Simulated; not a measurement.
## From the built cell to a ladder of functionals: HgC4F6 (P-1), supercell

Aim: a relaxed structure, and a measure of how much its gap and residual forces hang on the functional.

Program: an electronic-structure code. Level of theory: Kohn-Sham DFT, PBE, PAW set soft_1, plane waves; other functionals as single points. Results are calculated unless marked as measured.

## (1) Set-up

The cell holds 88 atoms: 8 Hg, 32 C and 48 F. Its edges and angles: a = 9.912 Å, b = 11.466 Å, c = 12.788 Å, α = 104.6°, β = 109.3°, γ = 107.2°. HgC4F6 (P-1, entry of the Crystallography Open Database) (cell 4.956, 5.733, 6.394, 104.6, 109.3, 107.2), 2 x 2 x 2 conventional cells; positions undisplaced.

## (2) Running it

The script builds the cell with ASE, so the structure can be rebuilt from this text. The 2×1×1 mesh puts more points along the shorter directions, so that along the periodic directions points times cell width come to 10.1 Å or more. A smearing of 0.05 eV is typed, for levels that come near the Fermi level; it changes nothing where a wide gap is open. The PAW files are read from a folder beside the script (unnamed code's set soft_1), and the density starts from superposed atoms. These files were made with PBE and serve the other functionals as an approximation. No cutoff is typed, so the potentials' recommended one is used (420 eV, 500 eV under r2SCAN). Relaxations have a force tolerance of 0.05 eV/Å and at most 103 steps, with the cell free. Other functionals then run as single points, where residual forces and pressure hint at how far their own minimum lies, scaled by the stiffness.

Input file study.py:

```python
import time
import warnings
import numpy as np
from ase.neighborlist import neighbor_list
from ase.spacegroup import crystal
import dft as az

warnings.simplefilter("ignore", az.DeckWarning)
u = crystal(['Hg', 'C', 'C', 'F', 'F', 'F'], [[0, 0, 0], [0.211, 0.131, 0.8091], [0.192, 0.324, 0.7372], [0.3881, 0.0127, 0.7443], [0.3306, 0.4104, 0.617], [0.028, 0.4587, 0.7829]],
            spacegroup=2, setting=1, cellpar=[4.956, 5.733, 6.394, 104.57, 109.32, 107.16])
atoms = u.repeat([2, 2, 2])
atoms.wrap()
bond_cut = {('F', 'C'): 1.62, ('C', 'C'): 1.73, ('C', 'Hg'): 2.33}  # longest bond (A)
print(f"{len(atoms)} atoms ({atoms.get_chemical_formula()}), volume {atoms.get_volume():.1f} A^3")

def setup(atoms):
    return (
        az.Crystal.from_ase(atoms)
        .calculation()
        .functional("pbe")
        .pseudopotentials("paw", paw={"folder": "./paw"}, xc_functional="pbe")
        .kpoints(2, 1, 1)
        .occupations("fermi_dirac", width=0.05)
    )

def relaxed(atoms):
    steps = []
    calc = setup(atoms).relax(force_tolerance=0.05, max_steps=103, cell=True).forces()
    keep = lambda event: steps.append(event["data"]) if event["event"] == "relax_step" and event["data"].get("accepted", True) else None
    try:
        az.Session.from_yaml(calc.to_yaml()).plan(threads=4).execute(on_event=keep)
    except az.NonConvergedError as error:
        print("relaxation stopped at the step limit:", str(error).split(". ")[0])
    final = atoms.copy()
    final.set_cell(steps[-1].get("cell_ang", atoms.cell))
    final.positions = steps[-1]["positions_ang"]
    print(f"{len(steps)} steps, energy change {steps[-1]['lagrangian_ev'] - steps[0]['lagrangian_ev']:+.3f} eV, largest force component {steps[-1]['allowed_force_max_ev_ang']:.3f} eV/A", flush=True)
    return final

def gap_of(report):
    e = np.concatenate(report["eigenvalues_ev"]); f = np.concatenate(report["occupations"])
    f = f / f.max()  # a half-filled level counts on both sides, so the gap is then zero
    return e[f > 0.3].max(), e[f < 0.7].min()

free = atoms.copy()
free.set_constraint()
before = setup(free).forces().band_table().stress().run(threads=4).report
start = time.time()
final = relaxed(atoms)
final.set_constraint()
print(f"relaxation took {time.time() - start:.0f} s; cell now", final.cell.cellpar().round(3))
after = setup(final).forces().band_table().stress().run(threads=4).report
print("              F (eV/atom)  largest force  gap (eV)  P (GPa)")
for name, r in (("as built", before), ("relaxed", after)):
    homo, lumo = gap_of(r)
    print(f"{name:12s} {r['free_energy_ev'] / len(atoms):12.5f} {np.linalg.norm(r['forces_ev_ang'], axis=1).max():14.3f} {max(lumo - homo, 0):9.3f} {np.trace(r['stress_gpa']) / 3:8.2f}")

def bonds(a):
    i, j, d = neighbor_list("ijd", a, bond_cut)
    pair = np.array(["-".join(sorted(p)) for p in zip(np.array(a.symbols)[i], np.array(a.symbols)[j])])
    return {str(p): (int((pair == p).sum() // 2), round(float(d[pair == p].mean()), 3), round(float(d[pair == p].std()), 3)) for p in sorted(set(pair))}

print("bonds as built (count, mean, spread):", bonds(atoms))
print("bonds relaxed:                       ", bonds(final))
print("other functionals on the relaxed geometry")
print("    functional  rms force (eV/A)  gap (eV)  P (GPa)  time (s)")
for xc, vdw in [("r2scan", "d4"), ("pbe", "d4"), ("pbesol", None)]:
    start = time.time()
    try:
        r = setup(final).functional(xc, dispersion=vdw or 'none').forces().band_table().stress().run(threads=4).report
    except az.DftError as error:
        print(xc, 'failed:', str(error)[:110])
        continue
    homo, lumo = gap_of(r)
    print(f"{xc + ('+' + vdw if vdw else ''):>14s} {np.sqrt(np.mean(np.square(r['forces_ev_ang']))):17.3f} {max(lumo - homo, 0):9.3f} {np.trace(r['stress_gpa']) / 3:8.2f} {time.time() - start:9.1f}", flush=True)
```

Command:

```sh
python study.py
```

The log of the run:

```text
88 atoms (C32F48Hg8), volume 1208.2 A^3
30 steps, energy change -3.787 eV, largest force component 0.002 eV/A
relaxation took 577 s; cell now [ 10.704  12.566  14.346 100.357 109.303 108.047]
              F (eV/atom)  largest force  gap (eV)  P (GPa)
as built      -1787.40891          2.156     3.557     8.16
relaxed       -1787.45194          0.002     3.608     0.01
bonds as built (count, mean, spread): {'C-C': (16, 1.317, 0.0), 'C-F': (48, 1.323, 0.032), 'C-Hg': (16, 1.997, 0.0)}
bonds relaxed:                        {'C-C': (16, 1.338, 0.0), 'C-F': (48, 1.344, 0.019), 'C-Hg': (16, 2.07, 0.0)}
other functionals on the relaxed geometry
    functional  rms force (eV/A)  gap (eV)  P (GPa)  time (s)
RunWarning: concurrent solve slots capped 2 → 1: at 2 slots the entry's largest phase would hold 9.68 GiB against the 7.20 GiB of host memory that it is priced against; at 1 slot it would hold 6.95 GiB (results are unchanged, but for whatever memory decides [...]
     r2scan+d4             0.202     4.011    -2.36      73.2
        pbe+d4             0.004     3.608    -0.63      31.7
        pbesol             0.215     3.558    -1.56      33.5
```

The job ended after 13 min (4 threads of Intel Xeon at 2.80GHz (Skylake/Cascade Lake), shared host; peak memory 6.7 GiB; 49 min of CPU time).

## (3) Looking at the results

Relaxation step 21 was tried and not accepted.

| cell as run | before | after | change |
| --- | --- | --- | --- |
| a (Å) | 9.912 | 10.704 | +8.0 % |
| b (Å) | 11.466 | 12.566 | +9.6 % |
| c (Å) | 12.788 | 14.346 | +12.2 % |
| α (°) | 104.57 | 100.36 | -4.0 % |
| β (°) | 109.32 | 109.30 | -0.0 % |
| γ (°) | 107.16 | 108.05 | +0.8 % |
| volume (Å³/atom) | 13.73 | 18.68 | +36.0 % |

The atoms that moved most (Å, as changes of fractional coordinates times the final cell):

| atom | dx | dy | dz | length |
| --- | --- | --- | --- | --- |
| F18 | 0.181 | -0.065 | -0.155 | 0.247 |
| F40 | 0.181 | -0.065 | -0.155 | 0.247 |
| F17 | -0.181 | 0.065 | 0.155 | 0.247 |
| F6 | -0.181 | 0.065 | 0.155 | 0.247 |
| F39 | -0.181 | 0.065 | 0.155 | 0.247 |
| F28 | -0.181 | 0.065 | 0.155 | 0.247 |
| F29 | 0.181 | -0.065 | -0.155 | 0.247 |
| F7 | 0.181 | -0.065 | -0.155 | 0.247 |

These labels count atoms from 1, where the script counts from 0.

## (4) What came out

| Property | Result |
| --- | --- |
| energy gained by relaxing | 43.0 meV/atom |
| largest force | 2.2 → 0.0021 eV/Å |
| gap on the mesh | 3.56 → 3.61 eV |
| pressure | 8.16 → 0.01 GPa |
| residual force on the relaxed geometry | 0.0039 eV/Å (PBE+D4) to 0.21 eV/Å (PBEsol) |
| gap under the other functionals | 3.56 eV (PBEsol) to 4.01 eV (r2SCAN+D4) |
| pressure under the other functionals | -2.4 GPa (r2SCAN+D4) to -0.6 GPa (PBE+D4), against 0.0 GPa for the relaxing one |

In words: Relaxing lowers the energy by 43.0 meV/atom over 30 accepted steps, the start counted. The cell grew by 36.0 % in volume. Mean bond lengths within the typed cutoffs (spread in brackets): C-C 1.317 (0.000) → 1.338 (0.000) Å; C-F 1.323 (0.032) → 1.344 (0.019) Å; C-Hg 1.997 (0.000) → 2.070 (0.000) Å. Relaxing widens the gap by 0.052 eV. On that geometry PBEsol leaves the largest residual forces, 0.21 eV/Å r.m.s. against 7.3e-4 for the functional that relaxed it. The other functionals move the gap by up to 0.40 eV, against 0.052 eV for the relaxation. The relaxing functional has no dispersion term, so it hardly binds molecules or layers: the relaxed cell is too large and weakly defined, and all single points stand on it. Unless the band edges fold onto the sampled k-points, the gap at this level is narrower than the printed one, by up to an eV in wide bands, and a small gap may close. Local and semilocal functionals put gaps too low. The files' partial waves and projectors were made with PBE, which enters the differences between functionals, as does r2SCAN's higher cutoff. The k-sampling is coarse for a crystal this narrow and wasn't tested: pressures can be off by a GPa or more, gaps can be off by tenths of an eV or more and small forces by their own size; differences on the same mesh are the more reliable part, a hybrid's apart. Spin–orbit coupling is left out, and it can shift gaps where Hg states form a band edge.

[Logs are printed without paths, hosts, clocks, repeated set-up lines and the standing remarks that a program may print on its own settings, such as how far it seeks lower states.]

[Hosts, paths, dates, database ids (printed as entryN), source tags and the programs' standing remarks are cut or masked in the printed files.]

[Scripts of this kind were picked in part by their result: those with far moves, changed bonds, near-zero gaps or large misses at database cells are mostly left out.]
